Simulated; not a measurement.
# A low-energy model for CuI (Marshite): bands, U and J, part 2 of 2

Aim: U, U′ and J for the Cu d shell of CuI (Marshite).

Non-magnetic LDA, then constrained RPA, plane waves, PAW.

So far. Step 2 (LDA bands and orbital weights): The gap is direct, at Γ. The pressure of -4 GPa says that this functional would shrink the cell; it is kept. Step 3 (Constrained RPA: Cu d, bands v5 to v1, 6×6×6 mesh …): On the Cu d shell, screening brings the on-site interaction from 21.7 eV down to U = 4.85 eV.

The database entry behind the starting cell differs from later determinations by our own check (about 0.15 % long (mineral sample)), so it need not match the best structure at ambient conditions.

**4. Constrained RPA: Cu d + anion p, bands v8 to v1, 6×6×6 mesh, medium accuracy**

Level of this step: constrained RPA on LDA, plane waves, PAW.

input.yaml

```yaml
crystal:
  lattice:
    - [-3.0315, -3.0315, 0.0]
    - [-3.0315, 0.0, -3.0315]
    - [0.0, -3.0315, -3.0315]
  atoms:
    - { symbol: Cu, position: [0.25, 0.25, 0.25] }
    - { symbol: I, position: [0.0, 0.0, 0.0] }
kpoints:
  mp_grid: { grid: [6, 6, 6] }
hamiltonian:
  xc: lda
scf:
  occupations: { method: gaussian, width: 0.08 }
  n_extra_bands: 19
  max_iter: 150
output:
  crpa:
    kmesh: [6, 6, 6]
    target_bands: [v8, v1]
    projections: [{ species: Cu, l: d, shell: 3 }, { species: I, l: p, shell: 5 }]
  local_orbitals:
    kmesh: [6, 6, 6]
    orbitals: [{ species: Cu, l: d, shell: 3 }, { species: I, l: p, shell: 5 }]
    window: { bands: [v8, v1] }
    seedname: lo
```

Command:

```sh
$ dft run input.yaml --threads 4 --pin off --max-ram 9216MiB --backend cpu --events-out ev --progress --plain --runs-dir out
```

Numbers of over 12 decimals in the logs are rounded to 6 here.

Log:

```text
[...]
Crystal: 2 atoms, lattice volume = 55.719 Å³
Basis set: ecut = 420 eV, 1067 PW (Γ)
Bands: 37, of which v1, the nominal top of the filled ones, is band 18 counted from 1 (17 counted from 0)
Symmetry: 24 space group operations
[...]
k-points: 16 of 216 (time reversal used)
[...]
SCF iter   1: F=—  HF=-13911.721884 eV  |F-HF|=—  |Δ(HF+E_count)|=         —  Δρ=1.03e-2  dr2=2.61e-2  ethr=1.77e-3  ⟨swp⟩=5.6  Hψ=2813  notcnv=0  defer=107
[...]
SCF iter   6: F=-13911.714482 eV  HF=-13911.714482 eV  |F-HF|=2.87e-10  |Δ(HF+E_count)|=   3.31e-7  Δρ=4.30e-6  dr2=6.09e-9  ethr=2.78e-10  ⟨swp⟩=8.6  Hψ=3460  notcnv=0
SCF 1 converged in 6 iterations: F = -13911.714482 eV  dr2 = 6.09e-9
[...]
cRPA screening: q 1/216
cRPA screening: q 2/216
cRPA screening: q 8/216 (q-point 3)
cRPA screening: q 14/216 (q-point 4)
cRPA screening: q 17/216 (q-point 8)
cRPA screening: q 23/216 (q-point 9)
cRPA screening: q 35/216 (q-point 10)
cRPA screening: q 47/216 (q-point 11)
cRPA screening: q 59/216 (q-point 12)
cRPA screening: q 65/216 (q-point 15)
[...]
cRPA screening: q 198/216 (q-point 89)
cRPA screening: q 204/216 (q-point 94)
cRPA screening: q 210/216 (q-point 95)
cRPA screening: q 216/216 (q-point 130)
SCF converged after 6 iterations
Free energy (F): -13911.714482 eV
[...]
Internal energy: -13911.714482 eV  (E = F + TS)
E sigma→0 (E₀):  -13911.714482 eV
Fermi energy:    8.246608 eV
[...]
--- Band table (eV; the first three rows and the last of 16) ---
  k-point 0: bands = [... 14 lower, 5.8665, 7.7746, 7.7746, 7.7746, 8.7112, 12.6462, 12.6462, 12.6462, ... 15 higher]
  k-point 1: bands = [... 14 lower, 5.8575, 6.8607, 7.5773, 7.5773, 9.6914, 12.5857, 12.9940, 12.9940, ... 15 higher]
  k-point 2: bands = [... 14 lower, 5.8680, 6.1643, 7.2242, 7.2242, 9.8925, 13.2522, 13.2522, 14.0637, ... 15 higher]
  k-point 15: bands = [... 14 lower, 5.8246, 5.9476, 6.1422, 6.4328, 11.5520, 11.6335, 14.8040, 14.8570, ... 15 higher]
[...]
χ-basis size per q: N_G = 181..212
[...]
Each shell's averages of U are screened by what lies outside the whole window alone: parameters of one model of all the shells.
[...]
screened: U = 5.8667 eV, U' = 4.4500 eV, J = 0.7134 eV
      screened, to within: U = 2.2e-2 eV, U' = 2.2e-2 eV, J = 1.3e-3 eV
      bare: V = 25.9768 eV, V' = 24.2111 eV, J = 0.8855 eV
    Site 1, 5P, 3 of 3 p orbitals (Wannier functions 6, 7, 8; wannier90's mr 1, 2, 3):
      screened: U = 2.7943 eV, U' = 2.1994 eV, J = 0.3550 eV
      screened, to within: U = 4.1e-3 eV, U' = 4.1e-3 eV, J = 7.0e-4 eV
      bare: V = 9.7708 eV, V' = 8.7657 eV, J = 0.6235 eV
[...]
```

Elapsed: 15 min, on 4 threads of Arm Neoverse V1, shared host; peak memory 0.76 GiB; 58 min of CPU time.

This step gave:

| Item | Value |
| --- | --- |
| U | 5.867 eV |
| U prime (inter-orbital) | 4.450 eV |
| J | 0.7134 eV |
| bare V | 25.98 eV |
| bare J | 0.8855 eV |
| stated bound on U | 0.02194 eV |
| U over bare V | 0.2258 |
| electrons in the window | 16 |
| head of the constrained inverse dielectric matrix | 0.1285 |
| least eigenvalue of the projection's overlap | 0.6620 |
| target functions | 8 |
| bands in the sums | 36 |
| r.m.s. miss of the model bands | 0.007992 eV |
| width of the target bands | 5.584 eV |
| weight of the projected orbitals in the window | 0.9548 |

On the Cu d shell, screening brings the on-site interaction from 26.0 eV down to U = 5.87 eV.

Kanamori averages over each shell's functions. Crpa shells, by row:

```csv
site,element,shell,orbitals,U (eV),U' (eV),J (eV),bare V (eV),bare V' (eV),bare J (eV),bound on U (eV)
1,Cu,3D,5,5.867,4.45,0.7134,25.98,24.21,0.8855,0.02194
2,I,5P,3,2.794,2.199,0.355,9.771,8.766,0.6235,0.00402
```

Projected local orbitals of the target window. The electronic bands at the labelled points (eV, zero at the Fermi level; # counts the bands kept):

| point | #5 | #6 | #7 | #8 |
| --- | --- | --- | --- | --- |
| Γ | -2.38 | -0.47 | -0.47 | -0.47 |
| halfway | -2.34 | -1.64 | -1.37 | -1.37 |
| X | -2.33 | -2.29 | -2.01 | -2.01 |
| halfway | -2.33 | -2.31 | -2.01 | -1.94 |
| U | -2.35 | -2.24 | -2.03 | -1.75 |
| jump to K | -2.35 | -2.24 | -2.03 | -1.75 |
| halfway | -2.36 | -1.86 | -1.58 | -0.86 |
| Γ | -2.38 | -0.47 | -0.47 | -0.47 |
| halfway | -2.39 | -1.82 | -0.85 | -0.85 |
| L | -2.35 | -2.31 | -1.19 | -1.19 |
| halfway | -2.37 | -2.25 | -1.82 | -1.51 |
| W | -2.43 | -2.30 | -2.13 | -1.77 |
| halfway | -2.40 | -2.30 | -2.08 | -1.87 |
| X | -2.33 | -2.29 | -2.01 | -2.01 |

The same for Kohn-Sham, solved directly:

| point | #5 | #6 | #7 | #8 |
| --- | --- | --- | --- | --- |
| Γ | -2.38 | -0.47 | -0.47 | -0.47 |
| X | -2.33 | -2.29 | -2.01 | -2.01 |
| U | -2.35 | -2.24 | -2.03 | -1.75 |
| K | -2.35 | -2.24 | -2.03 | -1.75 |
| Γ | -2.38 | -0.47 | -0.47 | -0.47 |
| L | -2.35 | -2.31 | -1.19 | -1.19 |
| W | -2.43 | -2.30 | -2.13 | -1.77 |
| X | -2.33 | -2.29 | -2.01 | -2.01 |

The first set of electronic bands as a text plot (rows in eV):

```
   -0.6 |***                      *********
   -0.8 |  **                   **  *    * **
   -1.1 |    **                *  ***        ***
   -1.3 |   *  *             **  ***      *     *****
   -1.5 |    ** *          **   *          *        ****
   -1.8 |      ***       **    ***          *        ** ******
   -2.0 |        ***************             *         **    ****
   -2.2 |       ************                  *******************
   -2.4 |********************************************************
   -2.7 |
   -2.9 |
   -3.1 |
   -3.4 |
   -3.6 |
   -3.8 |
   -4.1 |************ ***********************************
   -4.3 |  *         ***        **  *    *          *    ********
   -4.5 |   *           *      *  **      *          **      *
   -4.8 |    **          **  **            *           *    *
   -5.0 |                  **    *                      ****
   -5.2 |      *                *           *
   -5.5 |       *           ****             *           **
   -5.7 |        *       ***                  *       ***  ***
   -5.9 |         *******                      *******        ***
         Γ           X  U|K            Γ         L        W     X
```

Onsite levels, by row:

```csv
orbital,level less Fermi level (eV)
Cu1 dz2,-2.364
Cu1 dxz,-2.335
Cu1 dyz,-2.335
Cu1 dx2-y2,-2.364
Cu1 dxy,-2.335
I2 pz,-4.13
I2 px,-4.13
I2 py,-4.13
```

Largest distinct elements between sites. Hoppings, by row:

| from | to | cell | distance (Å) | t (eV) |
| --- | --- | --- | --- | --- |
| I2 pz | Cu1 dxy | 0 0 -1 | 2.625 | 0.4207 |
| I2 pz | I2 px | 0 1 0 | 4.287 | 0.265 |
| I2 pz | Cu1 dz2 | 0 0 -1 | 2.625 | 0.232 |
| I2 pz | I2 pz | -1 0 1 | 4.287 | 0.2212 |
| Cu1 dx2-y2 | I2 py | 0 0 1 | 2.625 | -0.2009 |
| I2 pz | Cu1 dyz | 0 -1 0 | 2.625 | 0.1847 |
| I2 py | Cu1 dz2 | 0 -1 0 | 2.625 | 0.116 |
| I2 px | I2 pz | 0 0 1 | 4.287 | 0.0705 |
| I2 px | I2 px | -1 1 0 | 4.287 | -0.0437 |
| Cu1 dyz | Cu1 dxz | -1 0 1 | 4.287 | -0.0272 |
| I2 px | I2 py | 0 -2 2 | 8.574 | -0.0247 |
| I2 py | I2 py | 0 2 -2 | 8.574 | 0.0235 |

**5. The windows together**

Times are wall times on 4 threads of Arm Neoverse V1, shared host, good to a factor of about two.

| target | bands | functions | width (eV) | bare V (eV) | U (eV) | U′ (eV) | J (eV) | U/V | time |
| --- | --- | --- | --- | --- | --- | --- | --- | --- | --- |
| Cu d | v5–v1 | 5 | 2.04 | 21.68 | 4.85 | 3.71 | 0.58 | 0.22 | 8.4 min |
| Cu d + anion p | v8–v1 | 8 | 5.58 | 25.98 | 5.87 | 4.45 | 0.71 | 0.23 | 15 min |

**6. What came out**

| Item | Value |
| --- | --- |
| Cu d | U 4.85 eV, U′ 3.71 eV, J 0.58 eV, bare V 21.7 eV |
| Cu d + anion p | U 5.87 eV, U′ 4.45 eV, J 0.71 eV, bare V 26.0 eV |
| method | constrained RPA on non-magnetic LDA, 6×6×6 mesh, static |

In words: For Cu d, screening cuts the on-site interaction from 21.68 eV to 4.85 eV (22 %), while J goes only from 0.72 eV to 0.58 eV: the monopole is screened far more than the multipoles. U − 2J differs from U′ by −0.01 eV, so the Kanamori relation holds well. U is 2.4 times the width of the target bands. With the window Cu d + anion p U becomes 5.87 eV and the bare V 25.98 eV, so U/V goes from 0.22 to 0.23; the change follows the shape of the functions more than the screening. The window Cu d is full, so it holds no transition to leave out and its U is the fully screened RPA value. The window Cu d + anion p is full, so it holds no transition to leave out and its U is the fully screened RPA value. The parent state is non-magnetic and the interaction static (zero frequency); U depends on the window and the orbitals, so it belongs to this model alone. A window that holds the anion p bands defines a model with explicit ligands; its U belongs to that model and is not the U of DFT+U.

[Paths, hosts, dates, memory and timing lines, banners, echoed tables and standing remarks are left out of the program output.]

[Logs are printed without paths, hosts, clocks, repeated set-up lines and the standing remarks that a program may print on its own settings, such as how far it seeks lower states.]

[Runs of the session that timed out or met a known fault of the program may be left out.]

[Hosts, paths, dates, database ids (printed as entryN), source tags and the programs' standing remarks are cut or masked in the printed files.]
